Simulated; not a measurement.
## NiO: which magnetic order is lowest

Wanted: the moments of NiO and the energy of each order that was tried.

Main program and level: unnamed code; PBEsol with U = 6 eV on Ni d; plane-wave spin-polarised DFT, collinear, default PAW files, self-consistent single point.

### Step 1. The starting structure

The structure is cubic, space group Fm-3m (No. 225). The conventional cell has a = 4.172 Å, b = 4.172 Å, c = 4.172 Å, α = 90.00°, β = 90.00°, γ = 90.00°. Nearest to Ni lie 6 O at 2.09 Å. Nearest to O lie 6 Ni at 2.09 Å. Farther neighbours and most contacts between anions are not listed.

### Step 2. Order 1, typed as ferro +

The first start has every moment pointing the same way.

input.yaml

```yaml
crystal:
  lattice:
    - [0.0, 2.0859016414, 2.0859016414]
    - [2.0859016414, 0.0, 2.0859016414]
    - [2.0859016414, 2.0859016414, 0.0]
  atoms:
    - { symbol: Ni, position: [0.0, 0.0, 0.0], spin: 2.0 }
    - { symbol: O, position: [0.5, 0.5, 0.5] }
magnetization:
  spin_polarized: true
kpoints:
  mp_grid: { grid: [12, 12, 12] }
hamiltonian:
  xc: pbesol
  hubbard:
    sites: [{ species: Ni, l: d, u_eff: 6.0 }]
    projectors: ortho-atomic
scf:
  occupations: { method: fermi_dirac, width: 0.1 }
checkpoint:
  write: ground.run
  compress: false
  write_wavefunctions: false
  write_every: 100000
```

Started as:

```console
$ dft run input.yaml --threads 4 --pin off --max-ram 8192MiB --backend cpu --events-out ev --progress --plain --runs-dir out
```

Numbers of over 12 decimals in the logs are rounded to 6 here.

The program printed:

```text
Engine: dft, aarch64-unknown-linux-gnu
Pseudopotentials: kind: paw
Pseudopotential: Ni, paw, valence charge 18, recommended cutoff 420 eV (normal), Ni.paw
Pseudopotential: O, paw, valence charge 6, recommended cutoff 420 eV (normal), O.paw
Functional definition: PBEsol
  exchange = pbesol_x
  correlation = pbesol_c
Crystal: 2 atoms, lattice volume = 18.151 Å³
Basis set: ecut = 420 eV, 339 PW (Γ)
Bands: 17, of which v1, the nominal top of the filled ones, is band 12 counted from 1 (11 counted from 0)
Symmetry: 48 space group operations
Space group: Fm-3m (ITA 225), of the structure as read, at distance tolerance 2.6e-5 Å
Magnetic group: BNS 225.116 (UNI 1618), of the structure as read, at distance tolerance 2.6e-5 Å
k-points: 72 of 1728
Non-local potential: Ni, projectors of the file, l = 0: 3, l = 1: 2, l = 2: 3, l = 3: 1
Non-local potential: O, projectors of the file, l = 0: 2, l = 1: 2, l = 2: 1
PAW form: soft (Blöchl's): semilocal exchange-correlation on the pseudo side does not see the compensation charge
PAW frozen core: Ni, regenerated for the run's functional, and the local potential with it (the file was generated under x = pbe(κ = 0.804, μ = 0.219515), c = pbe(β = 0.066725))
PAW frozen core: O, regenerated for the run's functional, and the local potential with it (the file was generated under x = pbe(κ = 0.804, μ = 0.219515), c = pbe(β = 0.066725))
PAW one-centre angular grid: Ni, 590 points (default); XC on 64 Gauss nodes
PAW one-centre angular grid: O, 110 points (default); XC on 64 Gauss nodes
Initial density: superposition of atomic densities (chi_scale 0.1, normalization cell, long waves kept (reshape's long-wave potential 0.00 eV rms))
Starting moments: Σ|m| = 2 μB on 1 of 2 sites
Initial wavefunctions: pseudopotential atomic-orbital guess
Functional: x = pbesol(κ = 0.804, μ = 0.123457), c = pbesol(β = 0.046)
SCF iter   1: F=—  HF=-6364.562346 eV  |F-HF|=—  |Δ(HF+E_count)|=         —  Δρ=3.98e-1 (↑1.10e-1 ↓3.98e-1)  dr2=3.22e1  dr2_m=4.80e0  M=0.558 μB ∫|m|=0.559 μB  β_m=0.30  ethr=3.10e-3  ⟨swp⟩=5.3  Hψ=10445  notcnv=0
preconditioner: auto → none  [metal: Δε(μ)=0.004 eV  Ē_g=16.434 eV  σ=0.100 eV  W_gap=0.01  n_scr=8 (ndim 8)  ℏωp=34.9 eV  f_vac=0.000  D(μ)=1.54/eV (n_scr^D=14)  sad-step TF]
SCF iter   2: F=—  HF=-6361.273677 eV  |F-HF|=—  |Δ(HF+E_count)|=    3.29e0  Δρ=7.16e-2 (↑5.09e-2 ↓7.16e-2)  dr2=4.37e-1  dr2_m=2.29e-1  M=1.638 μB ∫|m|=1.639 μB  β_m=1.00  ethr=3.10e-3  ⟨swp⟩=3.3  Hψ=6855  notcnv=0
SCF iter   3: F=—  HF=-6361.684829 eV  |F-HF|=—  |Δ(HF+E_count)|=   4.11e-1  Δρ=4.83e-2 (↑3.26e-2 ↓4.83e-2)  dr2=2.00e-1  dr2_m=7.10e-2  M=1.816 μB ∫|m|=1.823 μB  β_m=1.00  ethr=1.82e-3  ⟨swp⟩=2.7  Hψ=5697  notcnv=0
SCF iter   4: F=—  HF=-6362.201796 eV  |F-HF|=—  |Δ(HF+E_count)|=   5.17e-1  Δρ=1.86e-2 (↑1.86e-2 ↓1.53e-2)  dr2=7.44e-2  dr2_m=1.25e-2  M=1.904 μB ∫|m|=1.911 μB  β_m=1.00  ethr=8.33e-4  ⟨swp⟩=2.6  Hψ=6025  notcnv=0
SCF iter   5: F=—  HF=-6362.551479 eV  |F-HF|=—  |Δ(HF+E_count)|=   3.50e-1  Δρ=3.12e-2 (↑8.06e-3 ↓3.12e-2)  dr2=1.12e-1  dr2_m=4.49e-2  M=1.994 μB ∫|m|=2.004 μB  β_m=1.00  ethr=3.10e-4  ⟨swp⟩=2.8  Hψ=4995  notcnv=0
SCF iter   6: F=—  HF=-6362.794863 eV  |F-HF|=—  |Δ(HF+E_count)|=   2.43e-1  Δρ=1.48e-2 (↑6.87e-3 ↓1.48e-2)  dr2=5.96e-2  dr2_m=2.75e-3  M=1.999 μB ∫|m|=2.008 μB  β_m=1.00  ethr=3.10e-4  ⟨swp⟩=2.0  Hψ=3674  notcnv=0
SCF iter   7: F=—  HF=-6362.945679 eV  |F-HF|=—  |Δ(HF+E_count)|=   1.51e-1  Δρ=1.76e-3 (↑1.76e-3 ↓7.30e-4)  dr2=4.68e-4  dr2_m=7.93e-5  M=1.999 μB ∫|m|=2.007 μB  β_m=0.30  ethr=2.48e-4  ⟨swp⟩=2.0  Hψ=4206  notcnv=0  defer=10
Mixer restart at iter 7: flushing history
spin-set hold released at iteration 7 (site moments contracting): the magnetisation degrees of freedom join the quasi-Newton model from the next iteration; the mixer history was flushed
SCF iter   8: F=—  HF=-6363.040914 eV  |F-HF|=—  |Δ(HF+E_count)|=   9.52e-2  Δρ=5.10e-3 (↑1.74e-3 ↓5.10e-3)  dr2=2.79e-3  dr2_m=1.77e-3  M=2.000 μB ∫|m|=2.008 μB  β_m=0.65  ethr=1.95e-6  ⟨swp⟩=2.0  Hψ=4934  notcnv=0  defer=10
SCF iter   9: F=—  HF=-6363.188969 eV  |F-HF|=—  |Δ(HF+E_count)|=   1.48e-1  Δρ=1.57e-2 (↑1.47e-2 ↓1.57e-2)  dr2=1.23e-1  dr2_m=1.78e-4  M=2.000 μB ∫|m|=2.006 μB  β_m=0.49  ethr=1.95e-6  ⟨swp⟩=3.6  Hψ=6538  notcnv=0  defer=10
SCF iter  10: F=—  HF=-6363.160118 eV  |F-HF|=—  |Δ(HF+E_count)|=   2.89e-2  Δρ=5.33e-3 (↑1.91e-3 ↓5.33e-3)  dr2=2.01e-3  dr2_m=2.08e-3  M=2.000 μB ∫|m|=2.008 μB  β_m=0.60  ethr=1.95e-6  ⟨swp⟩=2.8  Hψ=6484  notcnv=0  defer=18
SCF iter  11: F=—  HF=-6363.160482 eV  |F-HF|=—  |Δ(HF+E_count)|=   3.63e-4  Δρ=1.90e-3 (↑9.55e-4 ↓1.90e-3)  dr2=4.45e-4  dr2_m=2.45e-4  M=2.000 μB ∫|m|=2.007 μB  β_m=0.55  ethr=1.95e-6  ⟨swp⟩=2.0  Hψ=4197  notcnv=0  defer=18
SCF iter  12: F=—  HF=-6363.160437 eV  |F-HF|=—  |Δ(HF+E_count)|=   4.45e-5  Δρ=6.81e-4 (↑2.44e-4 ↓6.81e-4)  dr2=3.45e-5  dr2_m=3.24e-5  M=2.000 μB ∫|m|=2.007 μB  β_m=0.68  ethr=1.86e-6  ⟨swp⟩=2.3  Hψ=3549  notcnv=0  defer=18
SCF iter  13: F=—  HF=-6363.160445 eV  |F-HF|=—  |Δ(HF+E_count)|=   8.34e-6  Δρ=9.60e-5 (↑8.52e-5 ↓9.60e-5)  dr2=1.49e-7  dr2_m=1.32e-6  M=2.000 μB ∫|m|=2.007 μB  β_m=0.84  ethr=1.44e-7  ⟨swp⟩=2.0  Hψ=3415  notcnv=0  defer=18
SCF iter  14: F=-6363.160446 eV  HF=-6363.160446 eV  |F-HF|=2.15e-9  |Δ(HF+E_count)|=   8.53e-7  Δρ=8.61e-6 (↑8.61e-6 ↓7.51e-6)  dr2=1.63e-9  dr2_m=1.03e-8  M=2.000 μB ∫|m|=2.007 μB  ethr=4.17e-10  ⟨swp⟩=3.0  Hψ=6194  notcnv=0
SCF 1 converged in 14 iterations: F = -6363.160446 eV  dr2 = 1.63e-9
  greatest PAW one-centre occupation: 1.002 electrons in one spin orbital (limit 2), on the Ni atom at site 0 (counted from 0), in its partial waves of l = 1
Symmetry: 8 space group operations
k-points: 242 of 1728
Initial density: read from a saved state, or passed on in memory by an earlier SCF of this step, an earlier step, the calling program or the single point that the run made first
Starting moments: Σ|m| = 2 μB on 1 of 2 sites; this step starts from the density that it was given
Initial wavefunctions: those read from a saved state, or passed on in memory by an earlier step or the calling program
iter 1 solved again at ethr=6.70e-12 eV; its pass at ethr=4.17e-6 eV (dr2=1.61e-9 eV) is discarded
SCF iter   1: F=—  HF=-6363.160446 eV  |F-HF|=—  |Δ(HF+E_count)|=         —  Δρ=8.58e-6 (↑8.58e-6 ↓7.52e-6)  dr2=1.61e-9  dr2_m=1.03e-8  M=2.000 μB ∫|m|=2.007 μB  ethr=6.70e-12  ⟨swp⟩=1.0  Hψ=48285  notcnv=0
preconditioner: auto → none  [insulator: Δε(μ)=1.773 eV  Ē_g=16.326 eV  σ=0.100 eV  W_gap=1.00  n_scr=8 (ndim 8)  ℏωp=34.9 eV  f_vac=0.000  D(μ)=0.00/eV (n_scr^D=0)  ε∞_Penn≈5.6]
an SCF along what the orbitals of the run's state read of its open shells (or to have them read: on a GPU, or by another smearing), with 40 of the crystal's symmetry operations given up (242 k-points in place of 72), reached no lower state that the run goes on to. This is no proof of a minimum
SCF converged after 14 iterations
Magnetization: 2.0000 μB (13.0000 up, 11.0000 down)
Absolute magnetization: 2.0059 μB (∫|ρ↑−ρ↓|, with the PAW one-centre terms)
Spin contamination: 0.0016 ħ² per cell (⟨S²⟩ above its minimum at these occupations)
Per-site moments (μB) at R_I (Å): [(1.705456, 0.860434), (0.221263, 0.860434)]
Free energy (F): -6363.160446 eV
Harris-Foulkes:  -6363.160446 eV  (|F-HF|=2.15e-9)
Internal energy: -6363.160439 eV  (E = F + TS)
E sigma→0 (E₀):  -6363.160443 eV
Entropy (-TS):   -0.000007 eV (-0.003 meV/atom)
Fermi energy:    14.677217 eV
--- Per-component energies (eV) ---
  E_band       = -356.393943
  E_kinetic    = 449.799787
  E_local      = -3979.089856  (includes V_loc(G=0)·N_el)
  E_nonlocal   = 691.162700
  E_hartree    = 1631.739351
  E_xc         = -154.753917
  E_vxc        = -199.461303  (∫ρ·V_xc dr)
  E_hubbard    = 0.835797  (on-site DFT+U / exact-exchange correction)
  E_vhub       = -23.193482  (the Hubbard potential's part of the band-sum identity)
  E_paw        = -1748.291137  (= ΣΔE_a)
  E_vpaw       = -559.096237  (= ΣTr[D̂ρ^β])
  E_aug_tail   = 0.003167  (compensation charges beyond the density's cutoff)
  E_ewald      = -3254.798910
  E_core_change = 0.232577  (= ΣΔE_core)
  E_smearing   = -0.000007  (= −TS)
  E_closure    = 0.000000  (closes the sum)
  Σ components = -6363.160446   (vs F -6363.160446, Δ=0.00e0)
Occupation matrices written to <dir>
```

The job ended after 3.1 s (4 threads of Arm Neoverse V1, shared host; peak memory 0.52 GiB; 11 s of CPU time).

Reading the cycles: dr2 is the Hartree energy of the density residual (eV), the measure of convergence; HF is the Harris–Foulkes estimate of the energy, which meets the free energy F at convergence.

Site moment by atom:

| atom | site moment (μB) |
| --- | --- |
| Ni1 | 1.71 |
| O2 | 0.22 |

The run ends ferromagnetic, with moments up to 1.71 μB.

### Step 3. Order 2, typed as antiferro q=(0,1/2,1/2) +−

Wavevectors q are in fractions of the reciprocal vectors of the first cell as typed.

Opposed moments come next; the k mesh has the same density, so that energies compare.

The shells start from the occupation matrices of the lowest run so far, in the hope that the orders share one orbital state.

The cell is doubled to 4 atoms to hold this order.

input.yaml

```yaml
crystal:
  lattice:
    - [0.0, 2.0859016414, 2.0859016414]
    - [4.1718032828, 0.0, 4.1718032828]
    - [4.1718032828, 2.0859016414, 2.0859016414]
  atoms:
    - { symbol: Ni, position: [0.0, 0.0, 0.0], spin: 2.0 }
    - { symbol: Ni, position: [0.0, 0.5, 0.0], spin: -2.0 }
    - { symbol: O, position: [0.5, 0.0, 0.5] }
    - { symbol: O, position: [0.5, 0.5, 0.5] }
magnetization:
  spin_polarized: true
kpoints:
  mp_grid: { grid: [12, 6, 12] }
hamiltonian:
  xc: pbesol
  hubbard:
    occupation_matrices:
      a0_more:
        matrix:
          - [0.9977, 0.0, 0.0, 0.0, 0.0]
          - [0.0, 0.998, 0.0, 0.0, 0.0]
          - [0.0, 0.0, 0.998, 0.0, 0.0]
          - [0.0, 0.0, 0.0, 0.9977, 0.0]
          - [0.0, 0.0, 0.0, 0.0, 0.998]
      a0_less:
        matrix:
          - [0.1535, 0.0, 0.0, 0.0, 0.0]
          - [0.0, 0.9967, 0.0, 0.0, 0.0]
          - [0.0, 0.0, 0.9967, 0.0, 0.0]
          - [0.0, 0.0, 0.0, 0.1535, 0.0]
          - [0.0, 0.0, 0.0, 0.0, 0.9967]
    sites:
      - { site: 0, l: d, u_eff: 6.0, starting_ns: [{ spin: up, occupation_matrix: a0_more }, { spin: down, occupation_matrix: a0_less }] }
      - { site: 1, l: d, u_eff: 6.0, starting_ns: [{ spin: up, occupation_matrix: a0_less }, { spin: down, occupation_matrix: a0_more }] }
    projectors: ortho-atomic
scf:
  occupations: { method: fermi_dirac, width: 0.1 }
  lower_state_search: "off"
checkpoint:
  write: ground.run
  compress: false
  write_wavefunctions: false
  write_every: 100000
```

The program printed:

```text
basis.fft_grid_basis auto: the FFT boxes are laid along the combinations [[1, 0, 0], [0, 1, -1], [-1, 0, 1]] of the cell's own vectors, 2.950, 2.950 and 4.172 Å long. The dense box has 20×20×30 points. Along the cell's own vectors, as sized, it would have 20×40×36, 2.40 times as many. basis.fft_grid_basis: typed keeps the cell's own vectors: state it where this run's energies or levels are differenced outside the engine with another run's, or held beside a run that keeps those vectors.
[...]
Crystal: 4 atoms, lattice volume = 36.303 Å³
Basis set: ecut = 420 eV, 681 PW (Γ), FFT grids on a1, a2−a3, −a1+a3
Bands: 32, of which v1, the nominal top of the filled ones, is band 24 counted from 1 (23 counted from 0)
Symmetry: 16 space group operations
[...]
k-points: 100 of 864
[...]
Starting moments: Σ|m| = 4 μB on 2 of 4 sites
Starting magnetic order: antiferromagnet; a translation exchanges its spin sublattices: spin-degenerate at every k-point
[...]
SCF iter   1: F=—  HF=-12728.267034 eV  |F-HF|=—  |Δ(HF+E_count)|=         —  Δρ=1.81e-1 (↑1.81e-1 ↓1.81e-1)  dr2=2.65e1  dr2_m=2.68e0  M=0.000 μB ∫|m|=2.314 μB  β_m=0.30  ethr=3.10e-3  ⟨swp⟩=4.9  Hψ=11061  notcnv=0  defer=108
[...]
spin=Collinear: Kerker preconditioning applied to the charge; magnetization (m = ρ↑ − ρ↓) channel mixes plain (no charge-response kernel on spin).
SCF iter   2: F=—  HF=-12725.754189 eV  |F-HF|=—  |Δ(HF+E_count)|=    2.51e0  Δρ=6.76e-2 (↑6.76e-2 ↓6.76e-2)  dr2=7.27e-1  dr2_m=7.93e-1  M=0.000 μB ∫|m|=3.763 μB  β_m=1.00  ethr=3.10e-3  ⟨swp⟩=3.5  Hψ=7592  notcnv=0  defer=166
[...]
SCF iter  11: F=-12726.294671 eV  HF=-12726.294671 eV  |F-HF|=2.98e-10  |Δ(HF+E_count)|=   4.31e-8  Δρ=2.30e-6 (↑2.30e-6 ↓2.30e-6)  dr2=1.22e-9  dr2_m=1.36e-9  M=0.000 μB ∫|m|=3.796 μB  ethr=9.97e-11  ⟨swp⟩=1.0  Hψ=8239  notcnv=0
SCF 1 converged in 11 iterations: F = -12726.294671 eV  dr2 = 1.22e-9
[...]
SCF converged after 11 iterations
Magnetization: 0.0000 μB (24.0000 up, 24.0000 down)
Absolute magnetization: 3.8034 μB (∫|ρ↑−ρ↓|, with the PAW one-centre terms)
[...]
Per-site moments (μB) at R_I (Å): [(1.714294, 0.860434), (-1.714294, 0.860434), (-0.075267, 0.860434), (0.075267, 0.860434)]
Free energy (F): -12726.294671 eV
[...]
Internal energy: -12726.294659 eV  (E = F + TS)
E sigma→0 (E₀):  -12726.294665 eV
Entropy (-TS):   -0.000012 eV (-0.003 meV/atom)
Fermi energy:    14.795906 eV
[...]
--- Specified on-site occupations, and those of the state reported ---
  electrons in the specified blocks: 16.5730 specified, 16.5614 found
  site 0 (l=d) ↓: largest change of an orbital's occupation 0.0049; electrons 3.2971 specified, 3.2900 found; spectral distance 0.0058
  site 1 (l=d) ↑: largest change of an orbital's occupation 0.0049; electrons 3.2971 specified, 3.2900 found; spectral distance 0.0058
[...]
Occupation matrices written to <dir>
```

It took 2.3 s on 4 threads; peak memory 0.45 GiB; 8.3 s of CPU time.

Site moment by atom:

| atom | site moment (μB) |
| --- | --- |
| Ni1 | 1.71 |
| Ni2 | -1.71 |
| O3 | -0.08 |
| O4 | 0.08 |

The run ends antiferromagnetic, with moments up to 1.71 μB, 6.56 meV an atom above the first run in free energy.

### Step 4. Start 3: antiferro q=(0,0,1/2) +−

A self-consistent run from these starting moments shows which magnetic state they lead to.

To compare like with like, the orbital state of the lowest run so far is carried over.

This order needs a doubled cell of 4 atoms.

This run holds the same structure in another cell (b 5.900 → 2.950 Å, c 5.109 → 5.900 Å, α 30.0 → 60.0°, β 54.7 → 60.0°).

input.yaml, the sections that differ from step 3:

```yaml
crystal:
  lattice:
    - [0.0, 2.0859016414, 2.0859016414]
    - [2.0859016414, 0.0, 2.0859016414]
    - [4.1718032828, 4.1718032828, 0.0]
  atoms:
    - { symbol: Ni, position: [0.0, 0.0, 0.0], spin: 2.0 }
    - { symbol: Ni, position: [0.0, 0.0, 0.5], spin: -2.0 }
    - { symbol: O, position: [0.5, 0.5, 0.25] }
    - { symbol: O, position: [0.5, 0.5, 0.75] }
kpoints:
  mp_grid: { grid: [12, 12, 6] }
# magnetization, hamiltonian, scf, checkpoint: as in step 3
```

The program printed:

```text
[...]
Crystal: 4 atoms, lattice volume = 36.303 Å³
Basis set: ecut = 420 eV, 683 PW (Γ)
Bands: 32, of which v1, the nominal top of the filled ones, is band 24 counted from 1 (23 counted from 0)
Symmetry: 12 space group operations
[...]
k-points: 98 of 864
[...]
Starting moments: Σ|m| = 4 μB on 2 of 4 sites
[...]
Free energy (F): -12726.554707 eV
[...]
Internal energy: -12726.554707 eV  (E = F + TS)
E sigma→0 (E₀):  -12726.554707 eV
Entropy (-TS):   -0.000000 eV (-0.000 meV/atom)
Fermi energy:    14.511614 eV
[...]
--- Specified on-site occupations, and those of the state reported ---
  electrons in the specified blocks: 16.5730 specified, 16.6570 found
[...]
Occupation matrices written to <dir>
[key lines of the parts left out:]
SCF converged after 17 iterations
Magnetization: 0.0000 μB (24.0000 up, 24.0000 down)
```

Run time: 3.4 s. Hardware: 4 threads; peak memory 0.46 GiB.

Site moment by atom:

| atom | site moment (μB) |
| --- | --- |
| Ni1 | 1.64 |
| Ni2 | -1.64 |
| O3 | 0.00 |
| O4 | 0.00 |

The run ends antiferromagnetic, with moments up to 1.64 μB, 58.5 meV an atom below the first run in free energy.

(Part 1 of 2 ends here.)

[Logs and program files are shortened in this print: banners, set-up blocks, solver, clock and traceback lines can be left out without a mark of their own.]

[Logs are printed without paths, hosts, clocks, repeated set-up lines and the standing remarks that a program may print on its own settings, such as how far it seeks lower states.]

[Hosts, paths, dates, database ids (printed as entryN), source tags and the programs' standing remarks are cut or masked in the printed files.]

[Where a cell is said to come from a database of computed structures, the database is the Materials Project.]
